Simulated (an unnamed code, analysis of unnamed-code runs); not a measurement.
# The vacancy V_K in KPF6 (R-3) at charge 0

Aim: the structure, spin and electronic states of V_K in KPF6 (R-3) with charge 0. The model is a cell of 64 host atoms with 1 K taken out.

Program: the unnamed code. Level of theory: plane-wave PAW DFT, PBEsol; relaxation and single points of a defect supercell. Results are calculated unless marked as measured.

## (1) Starting point

The cell holds 63 atoms: 8 P, 48 F and 7 K. Cell: a = 9.659 Å, b = 9.659 Å, c = 9.659 Å, α = 98.2°, β = 98.2°, γ = 98.2°. It derives from KPF6 (space group R-3). Nearest the centre at fractional (0.250, 0.250, 0.250): F4 at 2.90 Å, F6 at 2.90 Å, F5 at 2.90 Å, F2 at 2.90 Å, F7 at 2.90 Å, F3 at 2.90 Å, F11 at 2.91 Å, F18 at 2.91 Å.

Screening for the image-charge correction: ε∞ = (1.89, 1.89, 1.92), ε0 = (7.50, 7.50, 5.15), from a response run on this crystal (DFPT, PBEsol) at that run's own cell.

The cell's shortest repeat is 9.7 Å.

The run is spin-polarised, with the moment locked to 1 μB.

## (2) Geometry, PBEsol

Random displacements of about 0.05 Å break the site symmetry at the start, so that the relaxation can reach a distorted minimum if there is one. Forces are taken at the zone centre alone. The electron count is odd, so at least one spin is unpaired; this run locks the moment at 1 μB.

The input, q0_M1.relax_smeared/input.yaml:

```yaml
crystal:
  lattice:
    - [7.29980808, 4.21454616, 4.71586217]
    - [-7.29980808, 4.21454616, 4.71586217]
    - [0.0, -8.42909232, 4.71586217]
  atoms:
    - { symbol: P, position: [0.0, 0.0, 0.0] }
    - { symbol: F, position: [0.12443207, 0.46241874, 0.11366522] }
    - { symbol: F, position: [0.11366522, 0.12443207, 0.46241874] }
    - { symbol: F, position: [0.03758126, 0.38633478, 0.37556793] }
    - { symbol: F, position: [0.38633478, 0.37556793, 0.03758126] }
    - { symbol: F, position: [0.37556793, 0.03758126, 0.38633478] }
    - { symbol: F, position: [0.46241874, 0.11366522, 0.12443207] }
    - { symbol: K, position: [0.25, 0.25, 0.75] }
    - { symbol: P, position: [0.0, 0.0, 0.5] }
    - { symbol: F, position: [0.12443207, 0.46241874, 0.61366522] }
    - { symbol: F, position: [0.11366522, 0.12443207, 0.96241874] }
    - { symbol: F, position: [0.03758126, 0.38633478, 0.87556793] }
    - { symbol: F, position: [0.38633478, 0.37556793, 0.53758126] }
    - { symbol: F, position: [0.37556793, 0.03758126, 0.88633478] }
    - { symbol: F, position: [0.46241874, 0.11366522, 0.62443207] }
    - { symbol: K, position: [0.25, 0.75, 0.25] }
    - { symbol: P, position: [0.0, 0.5, 0.0] }
    - { symbol: F, position: [0.12443207, 0.96241874, 0.11366522] }
    - { symbol: F, position: [0.11366522, 0.62443207, 0.46241874] }
    - { symbol: F, position: [0.03758126, 0.88633478, 0.37556793] }
    - { symbol: F, position: [0.38633478, 0.87556793, 0.03758126] }
    - { symbol: F, position: [0.37556793, 0.53758126, 0.38633478] }
    - { symbol: F, position: [0.46241874, 0.61366522, 0.12443207] }
    - { symbol: K, position: [0.25, 0.75, 0.75] }
    - { symbol: P, position: [0.0, 0.5, 0.5] }
    - { symbol: F, position: [0.12443207, 0.96241874, 0.61366522] }
    - { symbol: F, position: [0.11366522, 0.62443207, 0.96241874] }
    - { symbol: F, position: [0.03758126, 0.88633478, 0.87556793] }
    - { symbol: F, position: [0.38633478, 0.87556793, 0.53758126] }
    - { symbol: F, position: [0.37556793, 0.53758126, 0.88633478] }
    - { symbol: F, position: [0.46241874, 0.61366522, 0.62443207] }
    - { symbol: K, position: [0.75, 0.25, 0.25] }
    - { symbol: P, position: [0.5, 0.0, 0.0] }
    - { symbol: F, position: [0.62443207, 0.46241874, 0.11366522] }
    - { symbol: F, position: [0.61366522, 0.12443207, 0.46241874] }
    - { symbol: F, position: [0.53758126, 0.38633478, 0.37556793] }
    - { symbol: F, position: [0.88633478, 0.37556793, 0.03758126] }
    - { symbol: F, position: [0.87556793, 0.03758126, 0.38633478] }
    - { symbol: F, position: [0.96241874, 0.11366522, 0.12443207] }
    - { symbol: K, position: [0.75, 0.25, 0.75] }
    - { symbol: P, position: [0.5, 0.0, 0.5] }
    - { symbol: F, position: [0.62443207, 0.46241874, 0.61366522] }
    - { symbol: F, position: [0.61366522, 0.12443207, 0.96241874] }
    - { symbol: F, position: [0.53758126, 0.38633478, 0.87556793] }
    - { symbol: F, position: [0.88633478, 0.37556793, 0.53758126] }
    - { symbol: F, position: [0.87556793, 0.03758126, 0.88633478] }
    - { symbol: F, position: [0.96241874, 0.11366522, 0.62443207] }
    - { symbol: K, position: [0.75, 0.75, 0.25] }
    - { symbol: P, position: [0.5, 0.5, 0.0] }
    - { symbol: F, position: [0.62443207, 0.96241874, 0.11366522] }
    - { symbol: F, position: [0.61366522, 0.62443207, 0.46241874] }
    - { symbol: F, position: [0.53758126, 0.88633478, 0.37556793] }
    - { symbol: F, position: [0.88633478, 0.87556793, 0.03758126] }
    - { symbol: F, position: [0.87556793, 0.53758126, 0.38633478] }
    - { symbol: F, position: [0.96241874, 0.61366522, 0.12443207] }
    - { symbol: K, position: [0.75, 0.75, 0.75] }
    - { symbol: P, position: [0.5, 0.5, 0.5] }
    - { symbol: F, position: [0.62443207, 0.96241874, 0.61366522] }
    - { symbol: F, position: [0.61366522, 0.62443207, 0.96241874] }
    - { symbol: F, position: [0.53758126, 0.88633478, 0.87556793] }
    - { symbol: F, position: [0.88633478, 0.87556793, 0.53758126] }
    - { symbol: F, position: [0.87556793, 0.53758126, 0.88633478] }
    - { symbol: F, position: [0.96241874, 0.61366522, 0.62443207] }
  host:
    repeats: [2, 2, 2]
    atoms:
      - { symbol: K, position: [0.5, 0.5, 0.5] }
      - { symbol: P, position: [0.0, 0.0, 0.0] }
      # ... 6 more atoms of the perfect host
basis:
  ecutwfc: 420
  xc_grid: 2
hamiltonian:
  xc: pbesol
  pseudopotentials: { kind: paw, paw: { folder: soft_1 }, xc_functional: pbe }
kpoints:
  mp_grid: { grid: [1, 1, 1] }
magnetization:
  spin_polarized: true
  initial_magnetization: 1
  spin_locking: { lock_magnetization: hard }
scf:
  occupations: { method: fermi_dirac, width: 0.01 }
  max_iter: 80
output:
  forces: true
  charged_corrections:
    epsilon: [1.89, 1.89, 1.92]
    static_epsilon: [7.5, 7.5, 5.15]
    defect_position: [0.25, 0.25, 0.25]
relax:
  f_tol: 0.01
  max_steps: 80
  random_displacement: { amplitude: 0.05, seed: 7719 }
checkpoint:
  write: "../q0_M1.relax_smeared.run"
  compress: false
  write_wavefunctions: true
  write_every: 100000
```

Launch:

```
> dft run input.yaml --threads 4 --pin off --max-ram 7536MiB --backend cpu --events-out ev --progress --plain --runs-dir out
```

Numbers of over 12 decimals in the logs are rounded to 6 here.

The log of the run:

```text
[... repeated set-up lines and file paths are left out, and long positions are rounded to six places ...]
Engine: dft, aarch64-unknown-linux-gnu
Pseudopotentials: kind: paw
Pseudopotential: P, paw, valence charge 5, recommended cutoff 420 eV (normal), soft_1/P.paw
Pseudopotential: F, paw, valence charge 7, recommended cutoff 420 eV (normal), soft_1/F.paw
Pseudopotential: K, paw, valence charge 9, recommended cutoff 420 eV (normal), soft_1/K.paw
Functional definition: PBEsol
  exchange = pbesol_x
  correlation = pbesol_c
Crystal: 63 atoms, lattice volume = 870.512 Å³
Basis set: ecut = 420 eV, 16965 PW (Γ), exchange–correlation on 144×144×144 points (8 copies of the dense FFT grid, shifted against one another)
Bands: 283, of which v1, the nominal top of the filled ones, is band 220 counted from 1 (219 counted from 0)
Symmetry: 1 space group operations
k-points: 1
Non-local potential: P, projectors of the file, l = 0: 2, l = 1: 2, l = 2: 1
Non-local potential: F, projectors of the file, l = 0: 2, l = 1: 2, l = 2: 1
Non-local potential: K, projectors of the file, l = 0: 3, l = 1: 2, l = 2: 2
PAW form: soft (Blöchl's): semilocal exchange-correlation on the pseudo side does not see the compensation charge
PAW frozen core: P, regenerated for the run's functional, and the local potential with it (the file was generated under x = pbe(κ = 0.804, μ = 0.219515), c = pbe(β = 0.066725))
PAW frozen core: F, regenerated for the run's functional, and the local potential with it (the file was generated under x = pbe(κ = 0.804, μ = 0.219515), c = pbe(β = 0.066725))
PAW frozen core: K, regenerated for the run's functional, and the local potential with it (the file was generated under x = pbe(κ = 0.804, μ = 0.219515), c = pbe(β = 0.066725))
PAW one-centre angular grid: P, 110 points (default); XC on 64 Gauss nodes
PAW one-centre angular grid: F, 110 points (default); XC on 64 Gauss nodes
PAW one-centre angular grid: K, 110 points (default); XC on 64 Gauss nodes
Initial density: superposition of atomic densities (chi_scale 0.1, normalization cell, long waves kept (reshape's long-wave potential 0.56 eV rms))
Starting moments: Σ|m| = 1 μB on 63 of 63 sites
Initial wavefunctions: pseudopotential atomic-orbital guess
Functional: x = pbesol(κ = 0.804, μ = 0.123457), c = pbesol(β = 0.046)
SCF iter   1: F=—  HF=-55019.849811 eV  |F-HF|=—  |Δ(HF+E_count)|=         —  Δρ=3.87e-2 (↑3.41e-2 ↓3.87e-2)  dr2=6.07e1  dr2_m=7.02e-1  M=1.000 μB ∫|m|=1.069 μB  β_m=0.30  ethr=3.10e-3  ⟨swp⟩=9.5  Hψ=3321  notcnv=0  defer=37
preconditioner: auto → Resta (q_TF=auto, 2.434 Å⁻¹)  ε∞=3.4  [insulator: Δε(μ)=0.043 eV  Ē_g=16.588 eV  σ=0.010 eV  W_gap=0.79  n_scr=212 (ndim 8)  ℏωp=25.9 eV  f_vac=0.103  D(μ)=18.81/eV (n_scr^D=98)  ε∞_Penn≈3.4]
spin=Collinear: Resta preconditioning applied to the charge; magnetization (m = ρ↑ − ρ↓) channel mixes plain (no charge-response kernel on spin).
SCF iter   2: F=—  HF=-55007.304873 eV  |F-HF|=—  |Δ(HF+E_count)|=    1.25e1  Δρ=3.10e-2 (↑2.39e-2 ↓3.10e-2)  dr2=3.38e1  dr2_m=7.61e-1  M=1.000 μB ∫|m|=1.091 μB  β_m=0.54  ethr=3.10e-3  ⟨swp⟩=4.0  Hψ=1131  notcnv=0  defer=110
SCF iter   3: F=—  HF=-54998.964610 eV  |F-HF|=—  |Δ(HF+E_count)|=    8.34e0  Δρ=3.65e-2 (↑1.48e-2 ↓3.65e-2)  dr2=1.99e1  dr2_m=1.50e0  M=1.000 μB ∫|m|=1.160 μB  β_m=0.49  ethr=3.10e-3  ⟨swp⟩=5.0  Hψ=1687  notcnv=0  defer=108
SCF iter   4: F=—  HF=-54994.293075 eV  |F-HF|=—  |Δ(HF+E_count)|=    4.67e0  Δρ=2.07e-2 (↑5.38e-3 ↓2.07e-2)  dr2=4.74e0  dr2_m=7.30e-1  M=1.000 μB ∫|m|=1.149 μB  β_m=0.70  ethr=3.10e-3  ⟨swp⟩=4.0  Hψ=1053  notcnv=0  defer=112
SCF iter   5: F=—  HF=-54993.837420 eV  |F-HF|=—  |Δ(HF+E_count)|=   4.56e-1  Δρ=2.55e-2 (↑6.22e-3 ↓2.55e-2)  dr2=6.95e0  dr2_m=1.11e0  M=1.000 μB ∫|m|=1.167 μB  β_m=0.61  ethr=1.08e-3  ⟨swp⟩=4.0  Hψ=1095  notcnv=0  defer=110
SCF iter   6: F=—  HF=-54993.307721 eV  |F-HF|=—  |Δ(HF+E_count)|=   5.30e-1  Δρ=1.27e-2 (↑2.10e-3 ↓1.27e-2)  dr2=1.74e0  dr2_m=3.10e-1  M=1.000 μB ∫|m|=1.153 μB  β_m=0.64  ethr=1.08e-3  ⟨swp⟩=4.0  Hψ=1062  notcnv=0  defer=110
SCF iter   7: F=—  HF=-54993.142525 eV  |F-HF|=—  |Δ(HF+E_count)|=   1.65e-1  Δρ=1.71e-2 (↑3.18e-3 ↓1.71e-2)  dr2=3.18e0  dr2_m=5.09e-1  M=1.000 μB ∫|m|=1.144 μB  β_m=0.51  ethr=3.96e-4  ⟨swp⟩=4.0  Hψ=827  notcnv=0  defer=110
SCF iter   8: F=—  HF=-54993.102767 eV  |F-HF|=—  |Δ(HF+E_count)|=   3.98e-2  Δρ=1.02e-2 (↑2.11e-3 ↓1.02e-2)  dr2=1.11e0  dr2_m=1.80e-1  M=1.000 μB ∫|m|=1.126 μB  β_m=0.43  ethr=3.96e-4  ⟨swp⟩=3.0  Hψ=1039  notcnv=0  defer=110
SCF iter   9: F=—  HF=-54993.002047 eV  |F-HF|=—  |Δ(HF+E_count)|=   1.01e-1  Δρ=5.70e-3 (↑1.05e-3 ↓5.70e-3)  dr2=3.32e-1  dr2_m=6.52e-2  M=1.000 μB ∫|m|=1.106 μB  β_m=0.52  ethr=2.54e-4  ⟨swp⟩=2.5  Hψ=501  notcnv=0  defer=110
SCF iter  10: F=—  HF=-54993.001535 eV  |F-HF|=—  |Δ(HF+E_count)|=   5.13e-4  Δρ=1.13e-2 (↑5.70e-4 ↓1.13e-2)  dr2=1.32e0  dr2_m=2.51e-1  M=1.000 μB ∫|m|=1.121 μB  β_m=0.51  ethr=7.55e-5  ⟨swp⟩=3.0  Hψ=610  notcnv=0  defer=110  recentre
SCF iter  11: F=—  HF=-54992.985472 eV  |F-HF|=—  |Δ(HF+E_count)|=   1.61e-2  Δρ=6.10e-3 (↑5.25e-4 ↓6.10e-3)  dr2=4.21e-1  dr2_m=7.07e-2  M=1.000 μB ∫|m|=1.106 μB  β_m=0.40  ethr=7.55e-5  ⟨swp⟩=3.0  Hψ=765  notcnv=0  defer=110
SCF iter  12: F=—  HF=-54992.963024 eV  |F-HF|=—  |Δ(HF+E_count)|=   2.24e-2  Δρ=2.89e-3 (↑3.94e-4 ↓2.89e-3)  dr2=9.59e-2  dr2_m=1.61e-2  M=1.000 μB ∫|m|=1.097 μB  β_m=0.35  ethr=7.55e-5  ⟨swp⟩=2.5  Hψ=624  notcnv=0  defer=110
SCF iter  13: F=—  HF=-54992.959076 eV  |F-HF|=—  |Δ(HF+E_count)|=   3.95e-3  Δρ=2.78e-3 (↑3.83e-4 ↓2.78e-3)  dr2=8.87e-2  dr2_m=1.48e-2  M=1.000 μB ∫|m|=1.096 μB  β_m=0.36  ethr=2.19e-5  ⟨swp⟩=3.5  Hψ=559  notcnv=0  defer=110
SCF iter  14: F=—  HF=-54992.955120 eV  |F-HF|=—  |Δ(HF+E_count)|=   3.96e-3  Δρ=5.07e-4 (↑2.22e-4 ↓5.07e-4)  dr2=3.56e-3  dr2_m=5.87e-4  M=1.000 μB ∫|m|=1.094 μB  β_m=0.37  ethr=2.02e-5  ⟨swp⟩=3.0  Hψ=550  notcnv=0  defer=110
SCF iter  15: F=—  HF=-54992.955017 eV  |F-HF|=—  |Δ(HF+E_count)|=   1.02e-4  Δρ=5.66e-4 (↑1.21e-4 ↓5.66e-4)  dr2=2.79e-3  dr2_m=6.65e-4  M=1.000 μB ∫|m|=1.095 μB  β_m=0.44  ethr=8.11e-7  ⟨swp⟩=2.0  Hψ=666  notcnv=0  defer=110
SCF iter  16: F=—  HF=-54992.955054 eV  |F-HF|=—  |Δ(HF+E_count)|=   3.68e-5  Δρ=5.06e-4 (↑6.92e-5 ↓5.06e-4)  dr2=2.37e-3  dr2_m=4.86e-4  M=1.000 μB ∫|m|=1.095 μB  β_m=0.40  ethr=6.35e-7  ⟨swp⟩=1.5  Hψ=457  notcnv=0  defer=110
SCF iter  17: F=—  HF=-54992.956820 eV  |F-HF|=—  |Δ(HF+E_count)|=   1.77e-3  Δρ=8.65e-5 (↑3.03e-5 ↓8.65e-5)  dr2=1.04e-4  dr2_m=1.19e-5  M=1.000 μB ∫|m|=1.095 μB  β_m=0.43  ethr=5.39e-7  ⟨swp⟩=2.0  Hψ=576  notcnv=0  defer=110
[...]
SCF iter  22: F=—  HF=-54992.956826 eV  |F-HF|=—  |Δ(HF+E_count)|=   4.68e-7  Δρ=9.34e-6 (↑2.30e-6 ↓9.34e-6)  dr2=9.70e-7  dr2_m=1.71e-7  M=1.000 μB ∫|m|=1.095 μB  β_m=0.37  ethr=5.69e-10  ⟨swp⟩=3.0  Hψ=1420  notcnv=0
SCF iter  23: F=—  HF=-54992.956826 eV  |F-HF|=—  |Δ(HF+E_count)|=   2.86e-8  Δρ=5.77e-6 (↑1.33e-6 ↓5.77e-6)  dr2=3.06e-7  dr2_m=7.22e-8  M=1.000 μB ∫|m|=1.095 μB  β_m=0.40  ethr=2.21e-10  ⟨swp⟩=2.0  Hψ=1003  notcnv=0
SCF iter  24: F=—  HF=-54992.956826 eV  |F-HF|=—  |Δ(HF+E_count)|=   1.18e-8  Δρ=3.49e-6 (↑9.64e-7 ↓3.49e-6)  dr2=1.54e-7  dr2_m=2.52e-8  M=1.000 μB ∫|m|=1.095 μB  β_m=0.42  ethr=6.97e-11  ⟨swp⟩=2.0  Hψ=1007  notcnv=0
SCF iter  25: F=-54992.956826 eV  HF=-54992.956826 eV  |F-HF|=1.18e-8  |Δ(HF+E_count)|=   1.83e-8  Δρ=9.61e-7 (↑4.47e-7 ↓9.61e-7)  dr2=1.49e-8  dr2_m=2.01e-9  M=1.000 μB ∫|m|=1.095 μB  ethr=3.52e-11  ⟨swp⟩=2.0  Hψ=1013  notcnv=0
SCF 1 converged in 25 iterations: F = -54992.956826 eV  dr2 = 1.49e-8
  greatest PAW one-centre occupation: 0.986 electrons in one spin orbital (limit 2), on the K atom at site 39 (counted from 0), in its partial waves of l = 0
relax step   1: F+E_penalty+E_count = -54992.95682592 eV  Δ(F+E_penalty+E_count) = +0.000e0 eV  max|allowed force component| = 3.690e0 eV/Å  Δτ_max = 0.0000 Å  (25 SCF iters, dr2 threshold 2.50e-6 eV, accepted)
[... the SCF cycles and remarks between the steps are left out from here to the last step ...]
relax step   2: F+E_penalty+E_count = -54993.65792948 eV  Δ(F+E_penalty+E_count) = -7.011e-1 eV  max|allowed force component| = 2.650e0 eV/Å  Δτ_max = 0.1542 Å  (14 SCF iters, dr2 threshold 1.00e-4 eV, accepted)
relax step   3: F+E_penalty+E_count = -54994.20377002 eV  Δ(F+E_penalty+E_count) = -5.458e-1 eV  max|allowed force component| = 1.197e0 eV/Å  Δτ_max = 0.1020 Å  (11 SCF iters, dr2 threshold 1.00e-4 eV, accepted)
relax step   4: F+E_penalty+E_count = -54994.35103091 eV  Δ(F+E_penalty+E_count) = -1.473e-1 eV  max|allowed force component| = 8.298e-2 eV/Å  Δτ_max = 0.1506 Å  (11 SCF iters, dr2 threshold 1.00e-4 eV, accepted)
relax step   5: F+E_penalty+E_count = -54994.35452236 eV  Δ(F+E_penalty+E_count) = -3.491e-3 eV  max|allowed force component| = 2.816e-2 eV/Å  Δτ_max = 0.0356 Å  (11 SCF iters, dr2 threshold 4.30e-7 eV, accepted)
relax step   6: F+E_penalty+E_count = -54994.35505721 eV  Δ(F+E_penalty+E_count) = -5.348e-4 eV  max|allowed force component| = 3.765e-2 eV/Å  Δτ_max = 0.0205 Å  (14 SCF iters, accepted)
relax step   7: F+E_penalty+E_count = -54994.35529669 eV  Δ(F+E_penalty+E_count) = -2.395e-4 eV  max|allowed force component| = 1.945e-2 eV/Å  Δτ_max = 0.0075 Å  (10 SCF iters, dr2 threshold 1.63e-7 eV, accepted)
relax step   8: F+E_penalty+E_count = -54994.35534418 eV  Δ(F+E_penalty+E_count) = -4.749e-5 eV  max|allowed force component| = 2.395e-3 eV/Å  Δτ_max = 0.0026 Å  (9 SCF iters, dr2 threshold 1.01e-7 eV, accepted)
iter 1 solved again at ethr=1.00e-12 eV; its pass at ethr=3.10e-3 eV (dr2=2.62e-9 eV) is discarded
SCF iter   1: F=—  HF=-54994.355344 eV  |F-HF|=—  |Δ(HF+E_count)|=         —  Δρ=3.87e-7 (↑2.22e-7 ↓3.87e-7)  dr2=2.56e-9  dr2_m=1.50e-10  M=1.000 μB ∫|m|=1.101 μB  β_m=0.30  ethr=1.00e-12  ⟨swp⟩=2.0  Hψ=2011  notcnv=0  defer=110
iter 2 did not close the SCF: its close was put off for a magnetic moment that had not settled (scf_convergence_deferred on its scf_iter line)
SCF iter   2: F=-54994.355344 eV  HF=-54994.355344 eV  |F-HF|=3.73e-9  |Δ(HF+E_count)|=  1.53e-10  Δρ=5.77e-7 (↑1.25e-7 ↓5.77e-7)  dr2=4.69e-9  dr2_m=6.47e-10  M=1.000 μB ∫|m|=1.101 μB  β_m=0.24  ethr=1.00e-12  ⟨swp⟩=2.0  Hψ=941  notcnv=0
SCF iter   3: F=-54994.355344 eV  HF=-54994.355344 eV  |F-HF|=5.82e-11  |Δ(HF+E_count)|=  1.82e-10  Δρ=1.59e-7 (↑1.21e-7 ↓1.59e-7)  dr2=5.86e-10  dr2_m=2.21e-11  M=1.000 μB ∫|m|=1.101 μB  ethr=1.00e-12  ⟨swp⟩=1.0  Hψ=1030  notcnv=0
SCF 9 converged in 3 iterations: F = -54994.355344 eV  dr2 = 5.86e-10
relax step   9: F+E_penalty+E_count = -54994.35534418 eV  Δ(F+E_penalty+E_count) = -1.441e-9 eV  max|allowed force component| = 2.393e-3 eV/Å  Δτ_max = 0.0000 Å  (3 SCF iters, accepted)
NSCF: frozen V_eff on 1 k-points
the band table was solved once a step of the walk had ended and its energy, with any forces and stress, was formed, with the checks that follow a solve (2492 applications of the Hamiltonian). They found nothing against the state; [...]
SCF converged after 3 iterations
Magnetization: 1.0000 μB (220.0000 up, 219.0000 down)
Absolute magnetization: 1.1027 μB (∫|ρ↑−ρ↓|, with the PAW one-centre terms)
Spin contamination: 0.0002 ħ² per cell (⟨S²⟩ above its minimum at these occupations)
Per-site moments (μB) at R_I (Å): [(-0.00133122, 0.663148), (0.019338, 0.661462), (0.019315, 0.661471), [... 60 left out ...]
Free energy (F): -54994.355344 eV
Harris-Foulkes:  -54994.355344 eV  (|F-HF|=5.82e-11)
Internal energy: -54994.355098 eV  (E = F + TS)
E sigma→0 (E₀):  -54994.355221 eV
Entropy (-TS):   -0.000246 eV (-0.004 meV/atom)
Fermi energy:    0.048634 (↑ 3.710417, ↓ 0.025831) eV
--- Per-component energies (eV) ---
  E_band       = -3570.936795
  E_kinetic    = 11921.079083
  E_local      = -39123.201975  (includes V_loc(G=0)·N_el)
  E_nonlocal   = 4508.111426
  E_hartree    = 14619.565022
  E_xc         = -5173.688735
  E_vxc        = -6361.808391  (∫ρ·V_xc dr)
  E_paw        = -19183.813341  (= ΣΔE_a)
  E_vpaw       = -3754.280701  (= ΣTr[D̂ρ^β])
  E_aug_tail   = 0.033866  (compensation charges beyond the density's cutoff)
  E_ewald      = -22565.601657
  E_core_change = 3.161214  (= ΣΔE_core)
  E_smearing   = -0.000246  (= −TS)
  E_closure    = -0.000000  (closes the sum)
  Σ components = -54994.355344   (vs F -54994.355344, Δ=0.00e0)
--- Forces (eV/Å), atoms counted from 1 ---
  atom   1  P     -0.00024593    -0.00028019    -0.00145695
  atom   2  F      0.00050001    -0.00013055     0.00024226
  atom   3  F      0.00014559    -0.00028161     0.00036557
  atom   4  F      0.00034205     0.00022184     0.00066420
  atom   5  F     -0.00004037     0.00023591    -0.00025086
  atom   6  F      0.00057306    -0.00033934     0.00041130
  atom   7  F      0.00003591     0.00020093    -0.00091349
  [... 3 atoms left out ...]
  atom  11  F      0.00015052     0.00062066     0.00062210
  [... 1 atom left out ...]
  atom  13  F     -0.00026173     0.00022532     0.00060657
  [... 4 atoms left out ...]
  atom  18  F      0.00041141     0.00008776     0.00018938
  [... 3 atoms left out ...]
  atom  22  F      0.00016459    -0.00018264    -0.00000714
  [... 41 atoms left out ...]
  max |Σ_I F_I| component: 1.44e-5 eV/Å
--- Band table (eV) ---
  k-point 0 ↑: bands = ["-25.4627", "-25.4588", "-25.4584", "-25.4285", [... 275 left out ...] "12.9779", "12.9780", "13.0064", "13.4652"]
  k-point 0 ↓: bands = ["-25.4626", "-25.4589", "-25.4584", "-25.4285", [... 275 left out ...] "12.9790", "12.9792", "13.0095", "13.4736"]
--- Relaxed structure (9 steps of the walk, 9 accepted, 0 SCFs on fresh bases) ---
  F+E_penalty+E_count = -54994.35534418 eV   max|allowed force component| = 2.393e-3 eV/Å
  atoms:
    - { symbol: P, position: [-0.001139, -0.001548, -0.001642] }
    - { symbol: F, position: [0.118145, 0.467632, 0.117503] }
    - { symbol: F, position: [0.117997, 0.117692, 0.467517] }
    - { symbol: F, position: [0.032859, 0.382443, 0.382257] }
    - { symbol: F, position: [0.382886, 0.382488, 0.032262] }
    - { symbol: F, position: [0.382829, 0.032497, 0.382350] }
    - { symbol: F, position: [0.468070, 0.117684, 0.117524] }
    [... 3 atoms left out ...]
    - { symbol: F, position: [0.115349, 0.115064, 0.957343] }
    [... 1 atom left out ...]
    - { symbol: F, position: [0.385489, 0.384991, 0.542390] }
    [... 4 atoms left out ...]
    - { symbol: F, position: [0.115467, 0.957462, 0.114873] }
    [... 3 atoms left out ...]
    - { symbol: F, position: [0.385401, 0.542621, 0.384882] }
    [... 41 atoms left out ...]
```

Run time: 2.3 min. Hardware: 4 threads of Arm Neoverse V1, shared host; peak memory 1.7 GiB.

(Part 1 of 2 ends here.)

[Logs are printed without paths, hosts, clocks, repeated set-up lines and the standing remarks that a program may print on its own settings, such as how far it seeks lower states.]

[Hosts, paths, dates, database ids (printed as entryN), source tags and the programs' standing remarks are cut or masked in the printed files.]

[A defect's name tells the site on which it was built; relaxed atoms can leave that site.]

[For some hosts the program warned that the k-mesh of the response run may be too coarse for force constants and the static dielectric constant; such warnings are not shown here.]
